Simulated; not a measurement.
# Bands by layer and vacuum level of the (211) face of bcc Ta (12-atom slab), part 2 of 2

How far below the vacuum do the levels of the (211) face of bcc Ta (12-atom slab) lie, and where along the normal do they sit? Spin–orbit coupling is left out of the bands unless a step names it.

DFT, PBEsol, plane-wave PAW, default files, scalar-relativistic.

So far, work function, upper face (eV): step 3 (relaxation) 4.03.

**4. Bands by layer**

The main run: bands along the zone's path, each state's share in the top and middle regions, the DOS and the planar potential.

Input file input.yaml:

```yaml
crystal:
  lattice:
    - [5.4766761838, 0.0, 0.0]
    - [-6.970315143, 2.4391022067, 0.0]
    - [0.0, 0.0, 27.8309092157]
  atoms:
    - { symbol: Ta, position: [0.1349810093, 0.1349810093, 0.7566592154] }
    - { symbol: Ta, position: [0.7325096145, 0.2325096145, 0.7161680707] }
    - { symbol: Ta, position: [0.4224756334, 0.4224756334, 0.6673866866] }
    - { symbol: Ta, position: [0.085198551, 0.585198551, 0.6196008902] }
    - { symbol: Ta, position: [0.75, 0.75, 0.572667289] }
    - { symbol: Ta, position: [0.416666667, 0.916666667, 0.52422243] }
    - { symbol: Ta, position: [0.083333333, 0.083333333, 0.47577757] }
    - { symbol: Ta, position: [0.75, 0.25, 0.427332711] }
    - { symbol: Ta, position: [0.414801449, 0.414801449, 0.3803991098] }
    - { symbol: Ta, position: [0.0775243666, 0.5775243666, 0.3326133134] }
    - { symbol: Ta, position: [0.7674903855, 0.7674903855, 0.2838319293] }
    - { symbol: Ta, position: [0.3650189907, 0.8650189907, 0.2433407846] }
kpoints:
  mp_grid: { grid: [20, 20, 1] }
scf:
  occupations: { method: fermi_dirac, width: 0.05 }
  n_extra_bands: 13
hamiltonian:
  xc: pbesol
  pseudopotentials: { kind: paw }
output:
  forces: true
  write_potential: true
  volumetric_format: []
  efg: { contact_densities: true }
  dos:
    projected: true
    de: 0.05
    e_range: [-30, 12]
    method: { smearing: { sigma: 0.15, scheme: gaussian } }
  eigenstates:
    kpoints:
      - [0.5, 0.0, 0.0]
      - [0.45, 0.0, 0.0]
      - [0.4, 0.0, 0.0]
      - [0.35, 0.0, 0.0]
      - [0.3, 0.0, 0.0]
      - [0.25, 0.0, 0.0]
      # [... 28 more points ...]
      - [0.25, -0.25, 0.0]
      - [0.375, -0.375, 0.0]
    e_range: [-8.0, 4.0]
    unfold:
      supercell_matrix: [[1, 0, 0], [0, 1, 0], [0, 0, 1]]
      layers:
        axis: 3
        edges: [0.099616, 0.308223, 0.435117, 0.564883, 0.691776, 0.900384]
```

The run is started by

```
$ dft run input.yaml --threads 4 --pin off --max-ram 12288MiB --backend cpu --events-out ev --progress --plain --runs-dir out
```

Numbers of over 12 decimals in the logs are rounded to 6 here.

What it wrote:

```text
[...]
Ta: output.efg is read without spin–orbit coupling, which moves field gradients at and beside such atoms by some per cent and up to a factor of two; PAW files take it under magnetization.noncollinear and magnetization.spin_orbit
[...]
Crystal: 12 atoms, lattice volume = 371.770 Å³
Basis set: ecut = 420 eV, 7271 PW (Γ), FFT grids on a1+a2, −2a1−a2, a3, exchange–correlation on 40×64×384 points (8 copies of the dense FFT grid, shifted against one another)
Bands: 91, of which v1, the nominal top of the filled ones, is band 78 counted from 1 (77 counted from 0)
Symmetry: 4 space group operations
[...]
k-points: 121 of 400
[...]
SCF iter   1: F=—  HF=-117673.480981 eV  |F-HF|=—  |Δ(HF+E_count)|=         —  Δρ=1.24e-2  dr2=2.89e1  ethr=1.77e-3  ⟨swp⟩=9.5  Hψ=52198  notcnv=0  defer=60
[...]
SCF iter   9: F=-117673.106067 eV  HF=-117673.106067 eV  |F-HF|=2.55e-8  |Δ(HF+E_count)|=   5.68e-9  Δρ=1.18e-6  dr2=3.24e-8  ethr=6.41e-11  ⟨swp⟩=25.3  Hψ=97471  notcnv=0
SCF 1 converged in 9 iterations: F = -117673.106067 eV  dr2 = 3.24e-8
[...]
SCF converged after 9 iterations
Free energy (F): -117673.106067 eV
[...]
Internal energy: -117672.967246 eV  (E = F + TS)
E sigma→0 (E₀):  -117673.036656 eV
Entropy (-TS):   -0.138821 eV (-11.568 meV/atom)
Fermi energy:    9.171382 eV
[...]
--- Forces (eV/Å), atoms counted from 1 ---
  atom   1  Ta    -0.00413387     0.00675059    -0.01241009
  atom   2  Ta     0.00361975    -0.00591103     0.01213498
  atom   3  Ta    -0.00138529     0.00226217     0.00306844
  atom   4  Ta    -0.00214815     0.00350791     0.00372325
  atom   5  Ta     0.01623988    -0.02651962    -0.18859000
  atom   6  Ta     0.00954451    -0.01558612     0.01404653
  atom   7  Ta    -0.00954451     0.01558612    -0.01404653
  atom   8  Ta    -0.01623988     0.02651962     0.18859000
  atom   9  Ta     0.00214815    -0.00350791    -0.00372325
  atom  10  Ta     0.00138529    -0.00226217    -0.00306844
  atom  11  Ta    -0.00361975     0.00591103    -0.01213498
  atom  12  Ta     0.00413387    -0.00675059     0.01241009
  max |Σ_I F_I| component: 8.67e-18 eV/Å
--- PAW observables at the nuclei: V_zz in 10²¹ V/m², potentials from the cell's mean, atoms counted from 1 ---
  atom   1  Ta V_zz =   +21.154952   η = 0.0953   by run symmetry: allowed
            electrostatic potential = -14489.106988 V   contact ρ = 8144315.139378 e/Å³
  atom   2  Ta V_zz =   +18.723615   η = 0.1292   by run symmetry: allowed
            electrostatic potential = -14489.459668 V   contact ρ = 8144264.749807 e/Å³
  atom   3  Ta V_zz =    -4.009854   η = 0.0483   by run symmetry: allowed
            electrostatic potential = -14489.947545 V   contact ρ = 8144259.377839 e/Å³
  atom   4  Ta V_zz =    +2.400351   η = 0.2783   by run symmetry: allowed
            electrostatic potential = -14489.800066 V   contact ρ = 8144255.715052 e/Å³
  atom   5  Ta V_zz =    +2.948031   η = 0.2497   by run symmetry: allowed
            electrostatic potential = -14489.812024 V   contact ρ = 8144254.763473 e/Å³
  atom   6  Ta V_zz =    -0.648070   η = 0.4915   by run symmetry: allowed
            electrostatic potential = -14489.814507 V   contact ρ = 8144253.838850 e/Å³
  atom   7  Ta V_zz =    -0.648070   η = 0.4915   by run symmetry: allowed
            electrostatic potential = -14489.814507 V   contact ρ = 8144253.838850 e/Å³
  atom   8  Ta V_zz =    +2.948031   η = 0.2497   by run symmetry: allowed
            electrostatic potential = -14489.812024 V   contact ρ = 8144254.763473 e/Å³
  atom   9  Ta V_zz =    +2.400351   η = 0.2783   by run symmetry: allowed
            electrostatic potential = -14489.800066 V   contact ρ = 8144255.715052 e/Å³
  atom  10  Ta V_zz =    -4.009854   η = 0.0483   by run symmetry: allowed
            electrostatic potential = -14489.947545 V   contact ρ = 8144259.377839 e/Å³
  atom  11  Ta V_zz =   +18.723615   η = 0.1292   by run symmetry: allowed
            electrostatic potential = -14489.459668 V   contact ρ = 8144264.749807 e/Å³
  atom  12  Ta V_zz =   +21.154952   η = 0.0953   by run symmetry: allowed
            electrostatic potential = -14489.106988 V   contact ρ = 8144315.139378 e/Å³
--- Band table (eV; the first three rows and the last of 121) ---
  k-point 0: bands = [... 74 lower, 8.8836, 9.1056, 9.1893, 9.3513, 9.4523, 9.4988, 9.6852, 9.8536, ... 9 higher]
  k-point 1: bands = [... 74 lower, 8.9403, 9.0851, 9.1796, 9.3660, 9.4184, 9.5141, 9.6953, 9.7999, ... 9 higher]
  k-point 2: bands = [... 74 lower, 8.9897, 9.0429, 9.2164, 9.2916, 9.3465, 9.4894, 9.6028, 9.6456, ... 9 higher]
  k-point 120: bands = [... 74 lower, 8.7670, 8.7670, 8.8231, 8.8231, 9.0579, 9.0579, 9.4622, 9.4622, ... 9 higher]
```

Elapsed: 93 s, on 4 threads of Arm Neoverse V2, shared host; peak memory 2.8 GiB; 6.1 min of CPU time.

This step gave:

```yaml
free_energy: -117673.1061 eV
energy_at_zero_smearing: -117673.0367 eV
smearing_term_ts: 0.1388 eV
fermi_energy: 9.171 eV
zero_of_energy: Fermi level
share_of_occupied_states_in_no_projected_shell: 0.016 of the occupied states in the window
dos_at_the_fermi_level: 16.84 states/eV/cell
work_function_upper_face: 4.037 eV
work_function_lower_face: 4.037 eV
```

A(k,E), total over k along the path and E. Zero: Fermi level.

Values in eV⁻¹, 12 rows by 16 columns, each cell a mean:
```
 1.3  2.9  3.5  3.5  3.1  4.2  3.9  2.9  4.1  2.8  2.2  4.0  3.9  3.5  2.9  2.6
 3.7  3.4  4.1  5.0  6.6  3.5  4.2  3.2  3.7  2.8  3.7  4.5  3.7  5.6  6.3  3.3
 3.1  7.0  8.6 10.0  8.4  9.7  6.7  7.8 10.2  5.1  4.8  6.3  9.3  9.5  9.3  8.6
 4.9  7.9 10.2  8.8  8.4  8.1  6.5  9.7  8.8  8.9  6.4  6.9  8.5  8.5  7.6  9.5
10.2  7.6  7.7  6.6  6.9  7.5  8.0  6.7  7.1  8.2  8.2  8.8  8.1  6.7  7.0  6.8
 5.1  5.7  2.8  2.1  2.7  5.5  6.6  1.6  3.3  6.0  3.9  5.6  4.3  2.9  1.7  0.6
 7.8  6.5  6.0  4.6  3.6  4.4  5.5  1.4  4.6  5.3  8.7  6.1  5.6  4.0  3.8  1.2
 4.7  3.3  4.3  3.3  3.1  1.8  3.7  5.9  2.8  2.1  4.4  4.0  2.8  2.9  3.6  5.7
 0.5  1.1  1.4  1.4  1.0  1.5  0.8  4.2  1.6  1.9  0.5  0.4  1.6  1.1  1.4  4.3
 0.1  0.1  0.5  1.3  1.1  1.3  0.1  2.0  1.7  1.0  0.1  0.1  0.8  1.2  1.2  2.2
 0.1  0.1  0.1  1.3  1.2  1.0  0.1  0.3  1.1  0.2  0.1  0.1  0.2  1.4  1.3  0.9
 0.0  0.0  0.1  0.9  1.8  0.2  0.0  0.1  0.1  0.1  0.0  0.0  0.1  1.4  1.6  0.3
```
Columns: k along the path (Å⁻¹) from 0 to 6.68 (not evenly spaced); rows upwards: E (eV) from -7.7 to 2.03.

A(k,E), top over k along the path and E. Zero: Fermi level.

Ten even steps from '0' (0.01 eV⁻¹) to '9' (2.61 eV⁻¹), each cell a mean:
```
013223353433442443123422353434
112212322342423242002323321231
343223433433422431255422433432
335555677635432421422474577742
113898767767556865224469876665
234567655594367796233467755558
234465456554356457433455456557
555565445445445444754555445444
976554543446544445666555542454
543410000243310145543342100000
233332111333420133322334321000
444334333224410322234433233200
342233222112211211255322222220
222122111111234201122221111244
101111111101033111100001111124
000001100010012101000001100013
000001111110011110000000011112
000000100000001010000000100010
000000010100000000000000010110
000000001000000000000000001000
000000010000000000000000000000
000000000000000000000000000000
```
Columns: k along the path (Å⁻¹) from 0 to 6.68 (not evenly spaced); rows upwards: E (eV) from -7.7 to 2.03.

A(k,E), middle over k along the path and E. Zero: Fermi level.

Ten even steps from '0' (0.01 eV⁻¹) to '9' (3.20 eV⁻¹), each cell a mean:
```
001222100121210222112222110110
101221111121110111000122111100
110121144211222122111211135222
111223355422321321222322355531
124335644665435663235534654673
346768975675388975354357876769
345586556555457657745455566457
665687466655545565665677556665
643533333444642344434654433222
222300000132320023322341100000
335411233336510134522432233100
765453322244520335477535222210
453344211213210221355333321220
332223211112214301143221211232
211131122101265101301221012237
000100000011013001000001100022
000001000000011111000001000012
000000100010011000000000100001
000000010100001110000000110110
000000001100000000000000001000
000000100000000000000000000000
000000011000000000000000011100
```
Columns: k along the path (Å⁻¹) from 0 to 6.68 (not evenly spaced); rows upwards: E (eV) from -7.7 to 2.03.

Peaks of A(k,E) at the labelled points: for each region the eleven nearest the zero at most, each over 6 % of that point's highest, and the highest may be left out; weight and spread sum the levels within three half widths or 0.3 eV, so near peaks share levels. Peaks of the spectral function, the first 40 of 143 rows:

```tsv
point	weight on	E (eV)	A (1/eV)	weight near the peak	rms spread of levels (eV)
(½,0)	total	-2.4	5.735	4	0.209
(½,0)	total	-2.02	7.027	3	0.134
(½,0)	total	-1.54	22.67	10	0.117
(½,0)	total	-0.84	4.617	2	0.132
(½,0)	total	-0.58	4.51	2	0.132
(½,0)	total	-0.2	6.952	2	0.01
(½,0)	total	0.56	4.517	2	0.089
(½,0)	total	0.72	4.742	3	0.174
(½,0)	total	0.96	4.215	2	0.123
(½,0)	total	1.36	3.723	1	0
(½,0)	top	-2.4	1.033	0.705	0.209
(½,0)	top	-2.02	2.035	0.828	0.111
(½,0)	top	-1.58	4.299	1.792	0.118
(½,0)	top	-0.84	0.63	0.228	0.131
(½,0)	top	-0.58	0.554	0.228	0.131
(½,0)	top	-0.2	1.24	0.357	0.01
(½,0)	top	0.56	1.322	0.539	0.088
(½,0)	top	0.72	1.173	0.913	0.185
(½,0)	top	0.96	1.414	0.592	0.118
(½,0)	top	1.36	0.678	0.165	0
(½,0)	middle	-2.64	1.81	0.593	0.105
(½,0)	middle	-2.42	1.052	0.593	0.105
(½,0)	middle	-1.5	5.244	2.116	0.115
(½,0)	middle	-0.84	1.398	0.67	0.132
(½,0)	middle	-0.58	1.413	0.67	0.132
(½,0)	middle	-0.2	1.44	0.406	0.01
(½,0)	middle	0.56	0.792	0.346	0.089
(½,0)	middle	0.72	0.763	0.385	0.132
(½,0)	middle	1.36	0.919	0.267	0
Γ	total	-1.44	13.41	6	0.085
Γ	total	-0.78	11.11	7	0.175
Γ	total	-0.6	8.675	5	0.133
Γ	total	-0.3	9.179	4	0.157
Γ	total	-0.02	8.321	5	0.182
Γ	total	0.3	9.717	5	0.164
Γ	total	0.68	11.84	5	0.149
Γ	total	1	7.528	2	0.026
Γ	total	1.6	3.925	1	0
Γ	top	-1.44	1.898	0.794	0.084
Γ	top	-0.86	2.186	1.12	0.125
```

The DOS has structure finer than the step of the table below, so its rows give means over 0.5 eV, whole bins alone (the curve runs from -9.62 to 1.77 eV). Peaks (eV: height): total -2.92: 12.2, -1.43: 22.4, -0.33: 19.1; Ta 5d -2.92: 10.3, -1.43: 21.5; Ta 6s -4.33: 2.88, -0.23: 1.61; Ta 6p* -2.92: 0.273, 0.28: 1.03, 0.97: 1.04.

* holds the states left over by the projection beside any projected weight of its own. DOS against E, zero at the Fermi level; means over each step; values in states/eV/cell:

```tsv
E (eV)	total	Ta 5d	Ta 6s	Ta 6p*
-8.5	0	0	0	0
-8.0	0.0488	6.3e-5	0.0484	3.1e-4
-7.5	0.392	0.00187	0.386	0.00472
-7.0	0.733	0.0110	0.707	0.0149
-6.5	1.01	0.0380	0.942	0.0278
-6.0	1.35	0.0952	1.21	0.0434
-5.5	1.80	0.236	1.51	0.0627
-5.0	2.41	0.533	1.79	0.0829
-4.5	4.75	2.20	2.43	0.120
-4.0	7.60	4.79	2.65	0.156
-3.5	9.57	7.15	2.22	0.196
-3.0	11.5	9.58	1.67	0.252
-2.5	7.79	6.74	0.871	0.181
-2.0	7.86	7.15	0.505	0.202
-1.5	19.7	18.8	0.452	0.490
-1.0	16.4	15.2	0.654	0.551
-0.5	17.8	15.7	1.26	0.866
0.0	16.6	14.2	1.41	1.02
0.5	10.4	8.46	0.946	0.985
1.0	6.99	5.39	0.680	0.912
1.5	5.74	4.74	0.367	0.630
```

This run's widths, added to any smearing of the DOS itself: Gaussian 0.6 eV, Lorentzian 0.1 eV plus 0.08 an eV of depth. Table of intensity by binding energy, zero at the Fermi level; values in % of the maximum within 13 eV:

```tsv
binding energy (eV)	21.2 eV	40.8 eV	1253.6 eV	1486.7 eV	5414.7 eV
-1.0	2.17	2.23	2.19	2.19	2.23
-0.5	7.87	8.37	7.82	7.81	7.92
0.0	53.3	56.7	52.8	52.8	53.4
0.5	93.6	96.7	93.5	93.5	94.5
1.0	96.7	97.0	96.9	96.9	97.2
1.5	95.8	97.4	95.2	95.2	95.0
2.0	59.3	63.6	58.1	58.0	58.1
2.5	46.0	45.3	46.9	46.9	48.2
3.0	49.1	46.1	51.4	51.5	53.9
3.5	40.4	38.2	42.9	43.1	46.2
4.0	27.3	25.4	30.1	30.2	33.9
4.5	14.9	13.5	17.4	17.6	21.1
5.0	6.69	6.20	8.65	8.74	11.6
5.5	3.39	3.23	4.93	5.00	7.37
6.0	1.95	1.88	3.17	3.23	5.13
6.5	1.22	1.19	2.17	2.21	3.71
7.0	0.818	0.802	1.50	1.54	2.62
7.5	0.587	0.574	1.01	1.03	1.72
8.0	0.448	0.436	0.659	0.669	1.00
8.5	0.360	0.350	0.462	0.467	0.628
9.0	0.298	0.290	0.361	0.364	0.460
9.5	0.253	0.246	0.296	0.298	0.365
```

Maxima picked by a test of local sharpness, so broad peaks and shoulders can be missing; peaks within 0.45 eV of a curve's cut are left out. Valence peaks, by row:

```tsv
photon energy (eV)	binding energy (eV)	height (% of the maximum within 13 eV)	main shell	its share (%)
21.2	2.95	49.32	Ta 5d	99.78
21.2	1.3	100	Ta 5d	99.85
40.8	2.9	46.29	Ta 5d	99.7
40.8	1.35	100	Ta 5d	99.87
40.8	0.6	97.49	Ta 5d	99.79
1254	2.95	51.52	Ta 5d	96.47
1254	1.3	100	Ta 5d	99.12
1487	2.95	51.64	Ta 5d	96.33
1487	1.3	100	Ta 5d	99.09
5415	3	54	Ta 5d	91.2
5415	1.3	100	Ta 5d	97.86
```

The planar mean, electrostatic potential oscillates, so the rows of the table below give means over windows of 1.3 Å about each position, cut where the curve ends. Its maxima inside the range that stand out by 2 % of the span (Å: eV): 8.6: -8.80, 9.9: -9.18, 11.3: -9.46, 12.6: -8.86, 13.9: -8.85, 15.2: -8.86, 16.5: -9.46, 18.0: -9.18, 19.3: -8.80. Its minima: 7.1: -12.4, 9.3: -11.1, 10.6: -11.3, 11.9: -11.2, 13.2: -11.0, 14.6: -11.0, 15.9: -11.2, 17.2: -11.3, 18.6: -11.1, 20.7: -12.4.

From the Fermi level. Planar mean, electrostatic potential against z; means over each step:

```tsv
z (Å)	planar mean, electrostatic potential (eV)
0.65	4.04
1.95	4.04
3.25	4.02
4.55	3.72
5.85	-1.39
7.15	-11.9
8.45	-10.1
9.75	-10.1
11.05	-10.3
12.35	-9.94
13.65	-9.92
14.95	-9.92
16.25	-10.3
17.55	-10.2
18.85	-9.97
20.15	-11.8
21.45	-6.87
22.75	2.96
24.05	3.98
25.35	4.03
26.65	4.04
```

Shapes are the site's partial DOS without matrix elements, which overweights lines from ligand s bands. The intensity, Ta L-beta5 by emission energy less the core level's binding energy, zero at the Fermi level; read off at these points:

```tsv
emission energy less the core level's binding energy (eV)	intensity, Ta L-beta5 (% of the unpolarised maximum)
-9.500	12.2
-9.250	13.0
-9.000	13.9
-8.750	14.8
-8.500	15.9
-8.250	17.1
-8.000	18.3
-7.750	19.8
-7.500	21.3
-7.250	23.1
-7.000	25.0
-6.750	27.2
-6.500	29.6
-6.250	32.2
-6.000	35.1
-5.750	38.3
-5.500	41.8
-5.250	45.5
-5.000	49.5
-4.750	53.8
-4.500	58.3
-4.250	62.9
-4.000	67.5
-3.750	72.2
-3.500	76.8
-3.250	81.2
-3.000	85.4
-2.750	89.2
-2.500	92.6
-2.250	95.6
-2.000	97.8
-1.750	99.4
-1.500	100.0
-1.425	100.0
-1.250	99.6
-1.000	98.1
-0.750	95.6
-0.500	92.1
-0.250	87.7
0.000	82.6
0.250	77.0
0.500	71.2
0.750	65.5
1.000	59.9
1.250	54.5
```

Window up to 1.8 eV. Shell moments, by row:

```tsv
element	shell	occupied states an atom	centre of occupied part (eV)	rms width of occupied part (eV)	centre up to the window's top (eV)	rms width up to the window's top (eV)
Ta	6s	0.8364	-3.902	1.87	-3.361	2.302
Ta	6p*	0.1565	-1.739	1.603	-0.5746	1.772
Ta	5d	4.003	-1.772	1.245	-1.243	1.525
```

Shapes are the site's partial DOS without matrix elements, which overweights lines from ligand s bands. Emission peaks, by row:

```tsv
line	energy (eV)	height (%)
Ta L-beta5	-1.45	100
```

Recipe: projected DOS times atomic cross section and asymmetry factor (unpolarised light, 54.7° from the beam), occupied states only, Fermi edge at 300 K, a Lorentzian width of 0.1 eV growing by 0.08 eV per eV of binding energy, and a resolution of 0.6 eV. Each atom is damped by exp[−depth/(λ cos θ)], θ = 60° from the normal, λ from the universal curve. The files freeze Ta 4f, so the spectra stop above those lines. Curves are cut 10 eV under the photon energy, above any shell that the free atom's threshold puts out of reach, or at the lower edge of the window: 9.7 eV at 21.2 eV, 9.7 eV at 40.8 eV, 9.7 eV at 1253.6 eV, 9.7 eV at 1486.7 eV and 9.7 eV at 5414.7 eV. A star in tables and legends marks shells that hold the states left over by the projection (1.6 % of the filled ones), a stand-in for orbitals that the files don't project on. Matrix elements of the solid and inelastic losses aren't modelled, nor non-dipole terms, which matter above 3 keV.

Share of each shell in the spectrum's area (%), by photon energy:

```tsv
shell	21.2 eV	40.8 eV	1253.6 eV	1486.7 eV	5414.7 eV
Ta 6s	0.1	0.2	3.6	3.7	8.7
Ta 5d	99.7	99.7	96.2	96.0	90.8
```

Cross sections used, in Mb an electron:

```tsv
shell	21.2 eV	40.8 eV	1253.6 eV	1486.7 eV	5414.7 eV
Ta 6s	0.025	0.013	3.0e-4	2.3e-4	2.4e-5
Ta 5d	5.2	1.4	0.0017	0.0012	5.2e-5
```

Regions along c: top from 19.3 to 25.1 Å, middle from 12.1 to 15.7 Å.

States with weight above 0.08 nearest the zero at (0,½) of the zone, within the window kept, -7.8 to 2.1 eV (levels that the program groups as degenerate share a row):

```tsv
E (eV)	weight, total	weight, top	weight, middle
-1.68	2.00	0.36	0.57
-1.52	2.00	0.17	0.61
-1.14	2.00	0.28	0.29
-0.86	2.00	0.41	0.45
-0.34	2.00	0.25	0.66
-0.05	2.00	0.24	0.45
0.15	2.00	0.62	0.27
0.60	2.00	0.31	0.47
0.74	2.00	0.40	0.52
1.39	2.00	0.71	0.16
```

States with weight above 0.08 nearest the zero at (½,½) of the zone, within the window kept, -7.8 to 2.1 eV (levels that the program groups as degenerate share a row):

```tsv
E (eV)	weight, total	weight, top	weight, middle
-1.31	2.00	0.30	0.33
-1.01	2.00	0.35	0.52
-0.71	2.00	0.46	0.21
-0.66	2.00	0.40	0.32
-0.55	2.00	0.12	1.05
-0.40	2.00	0.24	0.58
-0.35	2.00	0.46	0.31
-0.11	2.00	0.48	0.29
0.29	2.00	0.44	0.31
1.08	2.00	0.32	0.50
```

The largest force component on a free atom is 0.012 eV/Å, so the atoms are at rest for these settings too. At the Fermi level the DOS is 16.84 states/eV a cell, and on the broadened curves Ta 5d holds 86 % of the total there.

**5. Results**

| Property | Result |
| --- | --- |
| work function | 4.04 eV |
| Ta 5d centre of the filled part above −10 eV, from the plotted curve, middle | -1.78 eV |
| Ta 5d centre of the filled part above −10 eV, from the plotted curve, layer 1 | -1.58 eV |
| Ta 5d centre of the filled part above −10 eV, from the plotted curve, layer 3 | -1.99 eV |

In words: The Fermi level of the (211) face of bcc Ta (12-atom slab) lies 4.04 eV below the vacuum. Only the strongest levels a point were stored, too few to count surface states. At 21.2 eV the valence spectrum has its highest listed peaks within 9.25 eV at 1.3 eV (Ta 5d) and 3.0 eV (Ta 5d). At 1486.7 eV the valence spectrum has its highest listed peaks within 9.25 eV at 1.3 eV (Ta 5d) and 3.0 eV (Ta 5d). The shell named is the one with most of the intensity, cross sections included, not always the one with most states there. Spin–orbit coupling is left out, which matters for the heavy atoms here.

[Logs are printed without paths, hosts, clocks, repeated set-up lines and the standing remarks that a program may print on its own settings, such as how far it seeks lower states.]

[Hosts, paths, dates, database ids (printed as entryN), source tags and the programs' standing remarks are cut or masked in the printed files.]

[Maps of the electrostatic potential energy from the program leave out the sawtooth potential of an applied field or a dipole correction, so their vacuum need not be flat; work functions include it.]
